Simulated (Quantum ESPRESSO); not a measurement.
# Angle-resolved view of monolayer InCl, part 2 of 7

Aim: the bands that angle-resolved photoemission would see on monolayer InCl, and the vacuum level.

Quantum ESPRESSO 7.5; DFT, PBEsol, plane waves, ultrasoft GBRV pseudopotentials, scalar-relativistic (the session's first sound run).

So far, gap on the k-mesh (eV): step 2 (the crystal that the slab is cut from) 1.39.

## 3. Relaxation

System of this step: InCl. The cell holds 4 atoms: 2 In and 2 Cl. Its edges and angles: a = 4.544 Å, b = 4.411 Å, c = 18.393 Å, α = 90.0°, β = 90.0°, γ = 90.0°. It derives from InCl. How the cell was made: sheets cut from a layered crystal; 1 sheet. Regions: L1, 1 atom (1 In); L2, 1 atom (1 Cl); L3, 1 atom (1 Cl); rest, 1 atom (1 In). Vacuum lies along c.

Levels and vacuum steps follow bond lengths, so the atoms are relaxed first. A dispersion term is on.

File relax.in:

```
&control
  calculation = 'vc-relax'
  prefix = 'pes'
  outdir = './tmp'
  pseudo_dir = './pp'
  tprnfor = .true.
  nstep = 45
  forc_conv_thr = 0.00117
/
&system
  ibrav = 0
  nat = 4
  ntyp = 2
  ecutwfc = 40.0
  ecutrho = 200.0
  occupations = 'smearing'
  nbnd = 28
  smearing = 'fd'
  degauss = 0.00147
  vdw_corr = 'dft-d3'
  dftd3_version = 4
/
&electrons
  conv_thr = 4e-09
  mixing_beta = 0.3
  electron_maxstep = 120
  mixing_mode = 'local-TF'
/
&ions
/
&cell
  cell_dofree = '2Dxy'
/
ATOMIC_SPECIES
In 114.8180 in_pbesol_v1.4.uspp.F.UPF
Cl 35.4500 cl_pbesol_v1.4.uspp.F.UPF
CELL_PARAMETERS angstrom
 4.544146000 0.000000000 0.000000000
 0.000000000 4.411436000 0.000000000
 0.000000000 0.000000000 18.393075698
ATOMIC_POSITIONS crystal
In 0.750097000 0.000000000 0.592237855
Cl 0.265903000 0.500000000 0.563887256
Cl 0.765903000 0.000000000 0.436112744
In 0.250097000 0.500000000 0.407762145
K_POINTS automatic
6 6 1 0 0 0
```

The run is started by

```sh
$ OMP_NUM_THREADS=1 mpirun -n 8 pw.x -nk 4 -in relax.in > relax.out
```

What it wrote:

```text
[banner, memory and clock lines left out]
Program PWSCF v.7.5 starts

          URL

     Message from routine setup:
     using ibrav=0 with symmetry is DISCOURAGED, use correct ibrav instead

     bravais-lattice index     =            0
     lattice parameter (alat)  =       8.5872  a.u.
     unit-cell volume          =    2488.1882 (a.u.)^3
     number of atoms/cell      =            4
     number of atomic types    =            2
     number of electrons       =        40.00
     number of Kohn-Sham states=           28
     kinetic-energy cutoff     =      40.0000  Ry
     charge density cutoff     =     200.0000  Ry
     scf convergence threshold =      4.0E-09
     mixing beta               =       0.3000
     number of iterations used =            8  local-TF  mixing
     energy convergence thresh.=      1.0E-04
     force convergence thresh. =      1.2E-03
     press convergence thresh. =      5.0E-01
     Exchange-correlation= SLA  PW   PSX  PSC
                           (   1   4  10   8   0   0   0)
     nstep                     =           45

     celldm(1)=   8.587191  celldm(2)=   0.000000  celldm(3)=   0.000000
     celldm(4)=   0.000000  celldm(5)=   0.000000  celldm(6)=   0.000000

     crystal axes: (cart. coord. in units of alat)
               a(1) = (   1.000000   0.000000   0.000000 )
               a(2) = (   0.000000   0.970795   0.000000 )
               a(3) = (   0.000000   0.000000   4.047642 )

     reciprocal axes: (cart. coord. in units 2 pi/alat)
               b(1) = (  1.000000  0.000000  0.000000 )
               b(2) = (  0.000000  1.030083  0.000000 )
               b(3) = (  0.000000  0.000000  0.247057 )

     PseudoPot. # 1 for In read from file:
     ./pp/in_pbesol_v1.4.uspp.F.UPF
     Pseudo is Ultrasoft + core correction, Zval = 13.0
     Generated by new atomic code, or converted to UPF format
     Using radial grid of  889 points,  6 beta functions with:
                l(1) =   0
                l(2) =   0
                l(3) =   1
                l(4) =   1
                l(5) =   2
                l(6) =   2
     Q(r) pseudized with  6 coefficients,  rinner =    1.400   1.400   1.400
                                                       1.400   1.400

     PseudoPot. # 2 for Cl read from file:
     ./pp/cl_pbesol_v1.4.uspp.F.UPF
     Pseudo is Ultrasoft + core correction, Zval =  7.0
     Generated by new atomic code, or converted to UPF format
     Using radial grid of  909 points,  6 beta functions with:
                l(1) =   0
                l(2) =   0
                l(3) =   1
                l(4) =   1
                l(5) =   2
                l(6) =   2
     Q(r) pseudized with  8 coefficients,  rinner =    1.300   1.300   1.300
                                                       1.300   1.300

     atomic species   valence    mass     pseudopotential
     In               13.00   114.81800     In( 1.00)
     Cl                7.00    35.45000     Cl( 1.00)

      4 Sym. Ops. (no inversion) found ( 2 have fractional translation)

   Cartesian axes

     site n.     atom                  positions (alat units)
         1        In     tau(   1) = (   0.7500970   0.0000000   2.3971667  )
         2        Cl     tau(   2) = (   0.2659030   0.4853977   2.2824137  )
         3        Cl     tau(   3) = (   0.7659030   0.0000000   1.7652282  )
         4        In     tau(   4) = (   0.2500970   0.4853977   1.6504751  )

     DFT-D3 Dispersion Correction (3-body terms):
       Reference C6 values for interpolation:

         atom   Coordination number   C6
         Cl         0.000           184.69
         Cl         0.997           180.80
         In         0.000          1515.48
         In         0.963          1357.98
         In         1.938           855.83
         In         2.935           621.66

       Values used:

         atom   Coordination number  R0_AB[au]  C6      C8
         In         2.018            4.027    851.90 125975.69
         Cl         1.894            2.933    180.80   7543.50
         Cl         1.894            2.933    180.80   7543.50
         In         2.018            4.027    851.90 125975.69

         Molecular C6 ( Ry / a.u.^6 ) =      7158.61

     number of k points=    16  Fermi-Dirac smearing, width (Ry)=  0.0015
                       cart. coord. in units 2pi/alat
        k(    1) = (   0.0000000   0.0000000   0.0000000), wk =   0.0555556
        k(    2) = (   0.0000000   0.1716805   0.0000000), wk =   0.1111111
        k(    3) = (   0.0000000   0.3433611   0.0000000), wk =   0.1111111
        k(    4) = (   0.0000000  -0.5150416   0.0000000), wk =   0.0555556
        k(    5) = (   0.1666667   0.0000000   0.0000000), wk =   0.1111111
        k(    6) = (   0.1666667   0.1716805   0.0000000), wk =   0.2222222
        k(    7) = (   0.1666667   0.3433611   0.0000000), wk =   0.2222222
        k(    8) = (   0.1666667  -0.5150416   0.0000000), wk =   0.1111111
        k(    9) = (   0.3333333   0.0000000   0.0000000), wk =   0.1111111
        k(   10) = (   0.3333333   0.1716805   0.0000000), wk =   0.2222222
        k(   11) = (   0.3333333   0.3433611   0.0000000), wk =   0.2222222
        k(   12) = (   0.3333333  -0.5150416   0.0000000), wk =   0.1111111
        k(   13) = (  -0.5000000   0.0000000   0.0000000), wk =   0.0555556
        k(   14) = (  -0.5000000   0.1716805   0.0000000), wk =   0.1111111
        k(   15) = (  -0.5000000   0.3433611   0.0000000), wk =   0.1111111
        k(   16) = (  -0.5000000  -0.5150416   0.0000000), wk =   0.0555556

     Dense  grid:   118883 G-vectors     FFT dimensions: (  40,  40, 160)

     Smooth grid:    84953 G-vectors     FFT dimensions: (  36,  36, 144)

     Initial potential from superposition of free atoms

     starting charge      37.0000, renormalised to      40.0000

     negative rho (up, down):  3.435E-02 0.000E+00
     Starting wfcs are   26 randomized atomic wfcs +    2 random wfcs

     per-process dynamical memory:    62.5 Mb

     Self-consistent Calculation

     iteration #  1     ecut=    40.00 Ry     beta= 0.30
     Davidson diagonalization with overlap
     ethr =  1.00E-02,  avg # of iterations =  7.9

     negative rho (up, down):  6.813E-02 0.000E+00

     total energy              =    -333.58878400 Ry
     estimated scf accuracy    <       3.31825386 Ry

     iteration #  2     ecut=    40.00 Ry     beta= 0.30
     Davidson diagonalization with overlap
     ethr =  8.30E-03,  avg # of iterations =  1.0

     negative rho (up, down):  1.608E-01 0.000E+00

     total energy              =    -332.74541163 Ry
[...]
Cl               0.7493014206        0.0000000000        0.4451283610
In               0.2666985794        0.5000000000        0.4017849498

     XML data file
     NEW-OLD atomic charge density approx. for the potential
     New effective cutoffs (rho, wfc):  235.74   47.19

[...]
per-process dynamical memory:    65.2 Mb

     Self-consistent Calculation

[...]
End of self-consistent calculation

[...]
k = 0.0000 0.3681 0.0000 ( 10647 PWs)   bands (ev):

[...]
k = 0.0000-0.5522 0.0000 ( 10632 PWs)   bands (ev):

[...]
k = 0.1811 0.0000 0.0000 ( 10627 PWs)   bands (ev):

[...]
k = 0.1811 0.1841 0.0000 ( 10638 PWs)   bands (ev):

[...]
k = 0.1811 0.3681 0.0000 ( 10641 PWs)   bands (ev):

[...]
k = 0.1811-0.5522 0.0000 ( 10636 PWs)   bands (ev):

[...]
k = 0.3623 0.0000 0.0000 ( 10655 PWs)   bands (ev):

[...]
k = 0.3623 0.1841 0.0000 ( 10649 PWs)   bands (ev):

[...]
3.6095   3.7594   4.3633   4.9199

          k = 0.3623 0.3681 0.0000 ( 10605 PWs)   bands (ev):

[...]
3.4267   3.5525   4.9328   5.4557

          k = 0.3623-0.5522 0.0000 ( 10600 PWs)   bands (ev):

[...]
3.8451   3.8451   5.8993   5.8993

          k =-0.5434 0.0000 0.0000 ( 10686 PWs)   bands (ev):

[...]
3.6398   3.6398   4.7743   4.7743

          k =-0.5434 0.1841 0.0000 ( 10626 PWs)   bands (ev):

[...]
4.0305   4.0305   5.0869   5.0869

          k =-0.5434 0.3681 0.0000 ( 10608 PWs)   bands (ev):

[...]
-14.5492 -14.5492 -14.3682 -14.3682  -6.0519  -6.0519  -5.0593  -5.0593
    -3.9998  -3.9998  -2.4126  -2.4126   2.0609   2.0609   2.8120   2.8120
     3.8069   3.8069   5.8897   5.8897

          k =-0.5434-0.5522 0.0000 ( 10564 PWs)   bands (ev):

   -16.0429 -16.0429 -14.5807 -14.5807 -14.5704 -14.5704 -14.5566 -14.5566
   -14.5406 -14.5406 -14.3279 -14.3279  -5.7775  -5.7775  -5.0736  -5.0736
    -4.4549  -4.4549  -2.6144  -2.6144   2.6051   2.6051   2.8449   2.8449
     3.2742   3.2742   6.5808   6.5808

     the Fermi energy is    -0.5120 ev

!    total energy              =    -333.02623624 Ry
[...]
smearing contrib. (-TS)   =       0.00000000 Ry
     internal energy E=F+TS    =    -333.02623624 Ry

     The total energy is F=E-TS. E is the sum of the following terms:
     one-electron contribution =   -1018.47307178 Ry
     hartree contribution      =     525.04130775 Ry
     xc contribution           =     -93.29423406 Ry
     ewald contribution        =     253.73944701 Ry
     DFT-D3 Dispersion         =      -0.03968517 Ry

     convergence has been achieved in  13 iterations

[...]
Forces acting on atoms (cartesian axes, Ry/au):

     atom    1 type  1   force =    -0.00138902   -0.00000000   -0.00081431
     atom    2 type  2   force =     0.00138902    0.00000000    0.00059858
     atom    3 type  2   force =     0.00138902    0.00000000   -0.00059858
     atom    4 type  1   force =    -0.00138902    0.00000000    0.00081431

     Total force =     0.003124     Total SCF correction =     0.000003

     Computing stress (Cartesian axis) and pressure

[...]
total   stress  (Ry/bohr**3)                   (kbar)     P=       -1.30
  -0.00000502   0.00000000   0.00000000           -0.74        0.00        0.00
   0.00000000  -0.00000498   0.00000000            0.00       -0.73        0.00
   0.00000000   0.00000000  -0.00001646            0.00        0.00       -2.42

     Energy error            =      1.3E-04 Ry
     Gradient error          =      1.4E-03 Ry/Bohr
     Cell gradient error     =      7.4E-01 kbar

     number of scf cycles    =  19
     number of bfgs steps    =  17

     enthalpy           old  =    -333.0261075838 Ry
     enthalpy           new  =    -333.0262362414 Ry

     CASE: enthalpy          _new < enthalpy          _old

     new trust radius        =       0.0310043966 bohr
     new conv_thr            =            4.7E-11 Ry

     new unit-cell volume =   2133.69186 a.u.^3 (   316.18051 Ang^3 )
     density =      1.57838 g/cm^3

CELL_PARAMETERS (angstrom)
   4.180103179   0.000000000   0.000000000
   0.000000000   4.112384747   0.000000000
   0.000000000   0.000000000  18.393075698

ATOMIC_POSITIONS (crystal)
In               0.7651958352        0.0000000000        0.5973910516
Cl               0.2508041648        0.5000000000        0.5550955894
Cl               0.7508041648        0.0000000000        0.4449044106
In               0.2651958352        0.5000000000        0.4026089484

     XML data file
     NEW-OLD atomic charge density approx. for the potential
     New effective cutoffs (rho, wfc):  235.88   47.22

[...]
per-process dynamical memory:    65.2 Mb

     Self-consistent Calculation

[...]
total energy              =    -333.02630908 Ry
     estimated scf accuracy    <       0.00000790 Ry

     iteration #  6     ecut=    40.00 Ry     beta= 0.30
     Davidson diagonalization with overlap
     ethr =  1.98E-08,  avg # of iterations =  1.2

     negative rho (up, down):  3.142E-02 0.000E+00

     total energy              =    -333.02630972 Ry
     estimated scf accuracy    <       0.00000526 Ry

     iteration #  7     ecut=    40.00 Ry     beta= 0.30
     Davidson diagonalization with overlap
     ethr =  1.32E-08,  avg # of iterations =  2.0

     negative rho (up, down):  3.153E-02 0.000E+00

     total energy              =    -333.02631051 Ry
     estimated scf accuracy    <       0.00000089 Ry

     iteration #  8     ecut=    40.00 Ry     beta= 0.30
     Davidson diagonalization with overlap
     ethr =  2.23E-09,  avg # of iterations =  3.4

     negative rho (up, down):  3.171E-02 0.000E+00

     total energy              =    -333.02631058 Ry
     estimated scf accuracy    <       0.00000048 Ry

     iteration #  9     ecut=    40.00 Ry     beta= 0.30
     Davidson diagonalization with overlap
     ethr =  1.20E-09,  avg # of iterations =  2.0

     negative rho (up, down):  3.173E-02 0.000E+00

     total energy              =    -333.02631066 Ry
     estimated scf accuracy    <       0.00000004 Ry

     iteration # 10     ecut=    40.00 Ry     beta= 0.30
     Davidson diagonalization with overlap
     ethr =  9.80E-11,  avg # of iterations =  3.2

     negative rho (up, down):  3.175E-02 0.000E+00

     total energy              =    -333.02631066 Ry
     estimated scf accuracy    <       0.00000001 Ry

     iteration # 11     ecut=    40.00 Ry     beta= 0.30
     Davidson diagonalization with overlap
     ethr =  3.75E-11,  avg # of iterations =  2.0

     negative rho (up, down):  3.176E-02 0.000E+00

     total energy              =    -333.02631066 Ry
     estimated scf accuracy    <          1.3E-09 Ry

     iteration # 12     ecut=    40.00 Ry     beta= 0.30
     Davidson diagonalization with overlap
     ethr =  3.28E-12,  avg # of iterations =  1.9

     negative rho (up, down):  3.176E-02 0.000E+00

     total energy              =    -333.02631066 Ry
     estimated scf accuracy    <          4.1E-10 Ry

     iteration # 13     ecut=    40.00 Ry     beta= 0.30
     Davidson diagonalization with overlap
     ethr =  1.02E-12,  avg # of iterations =  2.0

     negative rho (up, down):  3.176E-02 0.000E+00

     End of self-consistent calculation

          k = 0.0000 0.0000 0.0000 ( 10621 PWs)   bands (ev):

   -16.3946 -15.9568 -14.6121 -14.6088 -14.5951 -14.5651 -14.5622 -14.5571
   -14.5569 -14.5418 -14.5409 -14.3428  -6.1172  -5.0007  -4.7138  -4.6229
    -4.2405  -3.7679  -3.7169  -1.8060   1.2396   2.0542   3.2589   3.8214
     4.2309   4.4838   4.6161   5.0542

          k = 0.0000 0.1842 0.0000
```

It took 7.5 min on 8 MPI ranks of Arm Neoverse V2, shared host; 60 min of CPU time.

Relaxation path (22 of 25):

| step | energy less that of the first step (eV) | largest force (eV/Å) | volume (Å³) |
| --- | --- | --- | --- |
| 1 | 0.0000 | 0.2712 | 368.71 |
| 2 | -0.0105 | 0.2442 | 367.53 |
| 3 | -0.0210 | 0.2113 | 366.23 |
| 4 | -0.0347 | 0.1555 | 364.29 |
| 6 | -0.0600 | 0.1016 | 357.08 |
| 7 | -0.0610 | 0.1211 | 356.14 |
| 8 | -0.0623 | 0.1330 | 355.12 |
| 9 | -0.0646 | 0.1411 | 353.60 |
| 10 | -0.0682 | 0.1416 | 351.36 |
| 11 | -0.0733 | 0.1277 | 348.01 |
| 12 | -0.0800 | 0.0888 | 343.04 |
| 14 | -0.0976 | 0.0683 | 324.64 |
| 15 | -0.0962 | 0.1004 | 310.99 |
| 16 | -0.0996 | 0.0877 | 318.76 |
| 17 | -0.1003 | 0.0826 | 317.97 |
| 18 | -0.1018 | 0.0661 | 317.07 |
| 19 | -0.1035 | 0.0414 | 316.44 |
| 20 | -0.1045 | 0.0401 | 316.18 |
| 22 | -0.1049 | 0.0425 | 316.55 |
| 23 | -0.1054 | 0.0407 | 316.51 |
| 24 | -0.1060 | 0.0328 | 316.11 |
| 25 | -0.0445 | 0.0313 | 316.11 |

| cell as run | before | after | change |
| --- | --- | --- | --- |
| a (Å) | 4.544 | 4.181 | -8.0 % |
| b (Å) | 4.411 | 4.111 | -6.8 % |

The atoms that moved most (Å, along periodic axes as changes of fractional coordinates times the final cell, across vacuum about the mean position):

| atom | dx | dy | dz | length |
| --- | --- | --- | --- | --- |
| Cl2 | -0.045 | 0.000 | -0.150 | 0.156 |
| Cl3 | -0.045 | 0.000 | 0.150 | 0.156 |
| In1 | 0.045 | 0.000 | 0.089 | 0.100 |
| In4 | 0.045 | 0.000 | -0.089 | 0.100 |

Numbers from this step:

- free energy: -4530.9938 eV
- Fermi energy: -0.4328 eV
- pressure: -0.064 GPa
- gap on the k-mesh: 2.729 eV

The relaxation ends with a largest force of 0.031 eV/Å.

[end of part 2 of 7]

[Logs are printed without paths, hosts, clocks, repeated set-up lines and the standing remarks that a program may print on its own settings, such as how far it seeks lower states.]

[Hosts, paths, dates, database ids (printed as entryN), source tags and the programs' standing remarks are cut or masked in the printed files.]

[Maps of the electrostatic potential energy from the unnamed code leave out the sawtooth potential of an applied field or a dipole correction, so their vacuum need not be flat; work functions include it.]
